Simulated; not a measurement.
# Bands by layer and vacuum level of trilayer T-CdBr2, part 2 of 2

How far below the vacuum do the levels of trilayer T-CdBr2 lie, and where along the normal do they sit? Spin–orbit coupling is left out of the bands unless a step names it.

DFT, LDA, plane-wave PAW, default files, scalar-relativistic (the session's first sound run).

So far, gap on the k-mesh (eV): step 2 (the crystal that the slab is cut from) 2.58.

## (4) Bands by layer (continued)

Shapes are the site's partial DOS without matrix elements, which overweights lines from ligand s bands. Table of intensity by emission energy less the core level's binding energy, zero at the valence-band maximum; read off at these points; values in % of the unpolarised maximum:

| emission energy less the core level's binding energy (eV) | Br K-beta valence | Br K-beta valence, E along x | Br K-beta valence, E along y | Br K-beta valence, E along z | Br L3-N1 |
| --- | --- | --- | --- | --- | --- |
| -16.0 | 1.51 | 1.47 | 1.47 | 1.59 | 15.1 |
| -15.0 | 1.84 | 1.77 | 1.77 | 1.98 | 38.1 |
| -14.0 | 2.24 | 2.13 | 2.13 | 2.47 | 93.4 |
| -13.0 | 2.59 | 2.50 | 2.50 | 2.78 | 66.7 |
| -12.0 | 3.03 | 2.99 | 2.99 | 3.10 | 23.7 |
| -11.0 | 3.74 | 3.75 | 3.75 | 3.73 | 10.7 |
| -10.0 | 4.91 | 4.95 | 4.95 | 4.82 | 6.07 |
| -9.0 | 6.89 | 7.01 | 7.01 | 6.67 | 4.07 |
| -8.0 | 10.4 | 10.7 | 10.7 | 9.97 | 3.53 |
| -7.0 | 15.0 | 15.3 | 15.3 | 14.5 | 4.43 |
| -6.0 | 19.8 | 20.0 | 20.0 | 19.4 | 2.87 |
| -5.0 | 31.2 | 31.5 | 31.5 | 30.7 | 2.49 |
| -4.0 | 52.2 | 52.5 | 52.5 | 51.5 | 4.42 |
| -3.0 | 73.8 | 74.8 | 74.8 | 71.7 | 2.96 |
| -2.0 | 93.5 | 94.1 | 94.1 | 92.2 | 1.88 |
| -1.3 | 99.9 | 99.4 | 99.4 | 101 | 1.46 |
| -1.2 | 100.0 | 99.3 | 99.3 | 101 | 1.40 |
| -1.0 | 99.3 | 98.2 | 98.2 | 101 | 1.29 |
| 0.0 | 75.9 | 74.0 | 74.0 | 79.8 | 0.833 |
| 1.0 | 40.0 | 39.0 | 39.0 | 42.1 | 0.559 |

Window up to 7.7 eV. Shell moments, by row:

| element | shell | occupied states an atom | centre of occupied part (eV) | rms width of occupied part (eV) | centre up to the window's top (eV) | rms width up to the window's top (eV) |
| --- | --- | --- | --- | --- | --- | --- |
| Br | 4s | 1.957 | -13.27 | 2.066 | -12.92 | 3.174 |
| Br | 4p | 5.54 | -1.911 | 1.648 | -1.503 | 2.245 |
| Cd | 5s | 0.7794 | -6.102 | 4.275 | -0.007443 | 5.779 |
| Cd | 5p* | 0.2318 | -2.249 | 1.639 | 6.232 | 2.235 |
| Cd | 4d | 9.989 | -6.807 | 1.234 | -6.804 | 1.249 |

Shapes are the site's partial DOS without matrix elements, which overweights lines from ligand s bands. Emission peaks, by row:

| line | energy (eV) | height (%) |
| --- | --- | --- |
| Br K-beta valence | -1.232 | 100 |
| Br K-beta valence, E along x | -1.282 | 99.46 |
| Br K-beta valence, E along y | -1.282 | 99.46 |
| Br K-beta valence, E along z | -1.082 | 101.5 |
| Br L3-N1 | -13.73 | 100 |

Recipe: projected DOS times atomic cross section and asymmetry factor (unpolarised light, 90° from the beam), occupied states only, Fermi edge at 77 K, a Lorentzian width of 0.1 eV growing by 0.05 eV per eV of binding energy, and a resolution of 0.35 eV. Each atom is damped by exp[−depth/(λ cos θ)], θ = 60° from the normal, λ from the universal curve. Curves are cut 10 eV under the photon energy, above any shell that the free atom's threshold puts out of reach, or at the lower edge of the window: 11.2 eV at 21.2 eV, 16.2 eV at 60 eV, 16.2 eV at 600 eV, 16.2 eV at 1486.7 eV and 16.2 eV at 8047.8 eV. A star in tables and legends marks shells that hold the states left over by the projection (0.9 % of the filled ones), a stand-in for orbitals that the files don't project on. Matrix elements of the solid and inelastic losses aren't modelled, nor non-dipole terms, which matter above 3 keV.

Share of each shell in the spectrum's area (%), by photon energy:

| shell | 21.2 eV | 60 eV | 600 eV | 1486.7 eV | 8047.8 eV |
| --- | --- | --- | --- | --- | --- |
| Br 4s | 0.0 | 2.5 | 8.9 | 13.4 | 44.8 |
| Br 4p | 85.0 | 3.0 | 20.0 | 24.7 | 27.3 |
| Cd 5s | 0.0 | 0.1 | 0.5 | 0.8 | 3.1 |
| Cd 4d | 14.9 | 94.4 | 70.6 | 61.1 | 24.7 |

Cross sections used, in Mb an electron:

| shell | 21.2 eV | 60 eV | 600 eV | 1486.7 eV | 8047.8 eV |
| --- | --- | --- | --- | --- | --- |
| Br 4s | - | 0.093 | 0.0060 | 0.0013 | 3.9e-5 |
| Br 4p | 3.2 | 0.057 | 0.0050 | 8.7e-4 | 9.9e-6 |
| Cd 5s | 0.0084 | 0.029 | 0.0017 | 3.6e-4 | 1.4e-5 |
| Cd 4d | 0.96 | 2.1 | 0.022 | 0.0026 | 1.1e-5 |

Regions along c: top from 20.8 to 27.1 Å, middle from 13.3 to 18.0 Å.

States with weight above 0.08 nearest the zero at K of the zone, within the window kept, -4.2 to 6.9 eV (levels that the program groups as degenerate share a row):

| E (eV) | weight, total | weight, top | weight, middle |
| --- | --- | --- | --- |
| -2.98 | 2.00 | 0.29 | 1.02 |
| -2.86 | 1.00 | 0.14 | 0.29 |
| -2.66 | 1.00 | 0.24 | 0.02 |
| -2.62 | 2.00 | 0.63 | 0.20 |
| -2.31 | 1.00 | 0.11 | 0.62 |
| -2.30 | 2.00 | 0.44 | 0.58 |
| -1.01 | 2.00 | 0.32 | 0.72 |
| -0.73 | 1.00 | 0.35 | 0.01 |
| -0.69 | 1.00 | 0.34 | 0.02 |
| -0.37 | 2.00 | 0.24 | 0.90 |

States with weight above 0.08 nearest the zero at Γ of the zone, within the window kept, -4.2 to 6.9 eV (levels that the program groups as degenerate share a row):

| E (eV) | weight, total | weight, top | weight, middle |
| --- | --- | --- | --- |
| -1.82 | 1.00 | 0.20 | 0.32 |
| -1.11 | 1.00 | 0.28 | 0.07 |
| -0.76 | 2.00 | 0.14 | 1.13 |
| -0.66 | 2.00 | 0.42 | 0.09 |
| -0.55 | 2.00 | 0.38 | 0.73 |
| -0.44 | 1.00 | 0.15 | 0.38 |
| -0.19 | 2.00 | 0.42 | 0.94 |
| -0.08 | 2.00 | 0.60 | 0.05 |
| 0.00 | 2.00 | 0.27 | 0.87 |
| 2.89 | 1.00 | 0.19 | 0.35 |

States with weight above 0.08 nearest the zero at M of the zone, within the window kept, -4.2 to 6.9 eV (levels that the program groups as degenerate share a row):

| E (eV) | weight, total | weight, top | weight, middle |
| --- | --- | --- | --- |
| -1.87 | 1.00 | 0.09 | 0.56 |
| -1.73 | 1.00 | 0.27 | 0.23 |
| -1.70 | 1.00 | 0.26 | 0.02 |
| -1.55 | 1.00 | 0.20 | 0.38 |
| -0.77 | 1.00 | 0.17 | 0.35 |
| -0.51 | 1.00 | 0.18 | 0.46 |
| -0.41 | 1.00 | 0.28 | 0.09 |
| -0.34 | 1.00 | 0.16 | 0.41 |
| -0.28 | 1.00 | 0.28 | 0.02 |
| -0.10 | 1.00 | 0.13 | 0.46 |

The largest force component on a free atom is 0.091 eV/Å. The relaxation held a dispersion term that this run leaves out, so the two needn't agree; the term doesn't enter the levels.

## (5) With r²SCAN

This step: DFT, r2SCAN, plane-wave PAW, default files, scalar-relativistic.

The run is repeated with r²SCAN on the same cell, to see how much the levels hang on the functional.

File input.yaml:

```yaml
crystal:
  lattice:
    - [3.8472378157, 0.0, 0.0]
    - [-1.9236189078, 3.3318056828, 0.0]
    - [0.0, 0.0, 31.3550648528]
  atoms:
    - { symbol: Br, position: [0.6666666667, 0.3333333333, 0.7367858468] }
    - { symbol: Cd, position: [0.0, 0.0, 0.6869333773] }
    - { symbol: Br, position: [0.3333333333, 0.6666666667, 0.63726099] }
    - { symbol: Br, position: [0.0, 0.0, 0.5495757047] }
    - { symbol: Cd, position: [0.6666666667, 0.3333333333, 0.5] }
    - { symbol: Br, position: [0.3333333333, 0.6666666667, 0.4504242953] }
    - { symbol: Br, position: [0.0, 0.0, 0.36273901] }
    - { symbol: Cd, position: [0.3333333333, 0.6666666667, 0.3130666227] }
    - { symbol: Br, position: [0.6666666667, 0.3333333333, 0.2632141532] }
kpoints:
  mp_grid: { grid: [12, 12, 1] }
scf:
  occupations: { method: fermi_dirac, width: 0.02 }
  n_extra_bands: 13
hamiltonian:
  xc: r2scan
  pseudopotentials: { kind: paw }
output:
  forces: true
  write_potential: true
  volumetric_format: []
  eigenstates:
    kpoints:
      - [0.33333333, 0.33333333, 0.0]
      - [0.31666667, 0.31666667, 0.0]
      - [0.3, 0.3, 0.0]
      - [0.28333333, 0.28333333, 0.0]
      - [0.26666667, 0.26666667, 0.0]
      - [0.25, 0.25, 0.0]
      # [... 40 more points ...]
      - [0.36666667, 0.26666667, 0.0]
      - [0.35, 0.3, 0.0]
    e_range: [-8.0, 6.0]
    unfold:
      supercell_matrix: [[1, 0, 0], [0, 1, 0], [0, 0, 1]]
      layers:
        axis: 3
        edges: [0.135643, 0.337903, 0.425311, 0.574689, 0.662097, 0.864356]
```

Launch:

```console
> dft run input.yaml --threads 2 --pin off --max-ram 6144MiB --backend cpu --events-out ev --progress --plain --runs-dir out
```

Elapsed: 90 s, on 2 threads of Arm Neoverse V1, shared host; peak memory 1.7 GiB.

This step gave:

```yaml
free_energy: -41570.6949 eV
fermi_energy: 1.955 eV
gap_on_the_k_mesh: 3.875 eV
ionisation_potential_upper_face: 7.319 eV
upper_vacuum_level_less_the_lowest_empty_level_kohn_sham_affinity: 3.444 eV
ionisation_potential_lower_face: 7.319 eV
```

A(k,E), total over k along the path and E. Zero: valence-band maximum.

Ten even steps from '0' (0.0 eV⁻¹) to '9' (11.3 eV⁻¹), each cell a mean:
```
000000000220002311122333310000
000000000013331000000000000000
000111210000000000000000000000
333222223211111233332110113333
000000000011111100001222220000
000000000001110000000000000000
000000000000000000000000000000
000000000000000000000000000000
000000000000000000000000000000
000000000000000000000000000000
000000000000000000000000000000
000000000111221111000000000000
333333456789998655566655554333
543344555787778874322222233445
011344346421112345665443321100
334333442100000123222344566433
765444200000000000231000001357
222210001111111111012333333332
333333332222222223333333333333
000000000000000000000111111000
000000000000000000000000000000
000000000000000000000000000000
```
Columns: k along the path (Å⁻¹) from 0 to 2.58; rows upwards: E (eV) from -5.74 to 6.93.

Peaks of A(k,E) at the labelled points: for each region the eleven nearest the zero at most, each over 6 % of that point's highest, and the highest may be left out; weight and spread sum the levels within three half widths or 0.3 eV, so near peaks share levels. Peaks of the spectral function, the first 40 of 90 rows:

| point | weight on | E (eV) | A (1/eV) | weight near the peak | rms spread of levels (eV) |
| --- | --- | --- | --- | --- | --- |
| K | total | -3.86 | 11.34 | 3 | 0.022 |
| K | total | -2.94 | 10 | 3 | 0.06 |
| K | total | -2.58 | 12.38 | 4 | 0.103 |
| K | total | -2.26 | 12.57 | 3 | 0.013 |
| K | total | -0.98 | 8.698 | 3 | 0.123 |
| K | total | -0.7 | 8.73 | 4 | 0.139 |
| K | total | -0.36 | 8.532 | 2 | 0 |
| K | total | 5.18 | 9.262 | 3 | 0.053 |
| K | top | -3.84 | 2.264 | 0.567 | 0.003 |
| K | top | -2.94 | 1.545 | 0.432 | 0.059 |
| K | top | -2.82 | 1.319 | 1.297 | 0.157 |
| K | top | -2.58 | 3.426 | 1.006 | 0.085 |
| K | top | -2.26 | 2.393 | 0.555 | 0.011 |
| K | top | -0.96 | 1.504 | 1.001 | 0.13 |
| K | top | -0.7 | 2.768 | 1.001 | 0.13 |
| K | top | -0.36 | 1.131 | 0.24 | 0 |
| K | top | 5.18 | 2.801 | 0.71 | 0.013 |
| K | middle | -3.9 | 3.919 | 0.993 | 0.011 |
| K | middle | -2.94 | 4.511 | 1.297 | 0.052 |
| K | middle | -2.58 | 1.553 | 0.53 | 0.123 |
| K | middle | -2.26 | 4.762 | 1.187 | 0.013 |
| K | middle | -0.98 | 2.975 | 0.737 | 0.024 |
| K | middle | -0.36 | 3.624 | 0.898 | 0 |
| K | middle | 5.06 | 3.425 | 0.881 | 0.02 |
| Γ | total | -3.94 | 4.211 | 1 | 0 |
| Γ | total | -3.58 | 4.295 | 1 | 0 |
| Γ | total | -3.12 | 4.205 | 1 | 0 |
| Γ | total | -1.76 | 4.247 | 1 | 0 |
| Γ | total | -1.04 | 5.311 | 3 | 0.139 |
| Γ | total | -0.64 | 14.74 | 7 | 0.12 |
| Γ | total | -0.06 | 16.07 | 6 | 0.076 |
| Γ | total | 3.88 | 4.101 | 1 | 0 |
| Γ | total | 4.38 | 4.184 | 1 | 0 |
| Γ | total | 5 | 4.152 | 1 | 0 |
| Γ | total | 6.12 | 8.738 | 3 | 0.064 |
| Γ | top | -3.94 | 0.552 | 0.122 | 0 |
| Γ | top | -3.58 | 1.267 | 0.306 | 0 |
| Γ | top | -3.12 | 1.028 | 0.245 | 0 |
| Γ | top | -1.76 | 0.89 | 0.211 | 0 |
| Γ | top | -1.04 | 1.296 | 0.403 | 0.136 |

The planar mean, electrostatic potential oscillates, so the rows of the table below give means over windows of 1 Å about each position, cut where the curve ends. Its maxima inside the range that stand out by 2 % of the span (Å: eV): 9.1: -1.46, 10.5: -1.60, 12.8: 6.15, 15.0: -1.59, 16.3: -1.59, 18.6: 6.15, 20.9: -1.60, 22.2: -1.46. Its minima: 8.4: -6.95, 9.8: -3.55, 11.4: -7.05, 14.2: -7.02, 15.7: -3.57, 17.1: -7.02, 20.0: -7.05, 21.6: -3.55, 23.0: -6.95.

From the valence-band maximum. Table of planar mean, electrostatic potential by z; means over each step:

| z (Å) | planar mean, electrostatic potential (eV) |
| --- | --- |
| 0 | 7.32 |
| 1 | 7.32 |
| 2 | 7.32 |
| 3 | 7.32 |
| 4 | 7.32 |
| 5 | 7.32 |
| 6 | 7.27 |
| 7 | 6.10 |
| 8 | -3.83 |
| 9 | -2.95 |
| 10 | -2.85 |
| 11 | -4.77 |
| 12 | 0.358 |
| 13 | 4.98 |
| 14 | -4.95 |
| 15 | -2.69 |
| 16 | -2.69 |
| 17 | -5.35 |
| 18 | 2.03 |
| 19 | 4.07 |
| 20 | -5.51 |
| 21 | -2.51 |
| 22 | -2.48 |
| 23 | -5.49 |
| 24 | 3.63 |
| 25 | 7.17 |
| 26 | 7.31 |
| 27 | 7.32 |
| 28 | 7.32 |
| 29 | 7.32 |
| 30 | 7.32 |
| 31 | 7.32 |

Levels are drawn here with a half width of 0.08 eV, so heights of A(k,E) don't compare between steps with other widths.

Side by side:

| quantity | this run | base run | difference |
| --- | --- | --- | --- |
| ionisation potential, upper face (eV) | 7.3193 | 7.1136 | 0.206 |
| upper vacuum level less the lowest empty level (Kohn–Sham affinity) (eV) | 3.444 | 4.2267 | -0.783 |
| gap on the k-mesh (eV) | 3.8753 | 2.8869 | 0.988 |

One result that differs is the gap on the k-mesh, 3.88 eV against 2.89 eV.

## (6) Outcome

```json
{
  "ionisation potential": "7.11 eV",
  "electron affinity (Kohn–Sham)": "4.23 eV",
  "Cd 4d centre of the filled part above −10 eV, from the plotted curve, middle": "-6.76 eV"
}
```

The valence top of trilayer T-CdBr2 lies 7.11 eV below the vacuum and the lowest empty level 4.23 eV. The gap on the path is direct at Γ. The scalar-relativistic gap is 0.30 eV wider than in the crystal as given, the usual direction, since the bands that disperse along the stacking narrow in few sheets; relaxation of the sheet may add to it. At 21.2 eV the valence spectrum has its highest listed peaks within 10.8 eV at 0.4 eV (Br 4p), 1.7 eV (Br 4p), 3.0 eV (Br 4p), 3.9 eV (Br 4p) and 7.0 eV (Cd 4d). At 1486.7 eV the valence spectrum has its highest listed peak within 13 eV at 6.9 eV (Cd 4d). The shell named is the one with most of the intensity, cross sections included, not always the one with most states there. In the main run, from 1486.7 eV towards hard X-rays the Br 4s share grows by 31 points, as its cross section falls more slowly with photon energy than those of the shells it gains on. With r²SCAN, the ionisation potential moves from 7.11 to 7.32 eV. The structure comes from a computed Materials Project entry, not from a measurement. Semilocal functionals put filled localised shells such as Cd 4d too near the top of the filled states. Spin–orbit coupling is left out, which matters for the heavy atoms here. The affinity uses the Kohn–Sham gap, which is too small, so the true affinity is lower and the true ionisation potential usually higher.

[Logs are printed without paths, hosts, clocks, repeated set-up lines and the standing remarks that a program may print on its own settings, such as how far it seeks lower states.]

[Hosts, paths, dates, database ids (printed as entryN), source tags and the programs' standing remarks are cut or masked in the printed files.]

[Maps of the electrostatic potential energy from the program leave out the sawtooth potential of an applied field or a dipole correction, so their vacuum need not be flat; work functions include it.]
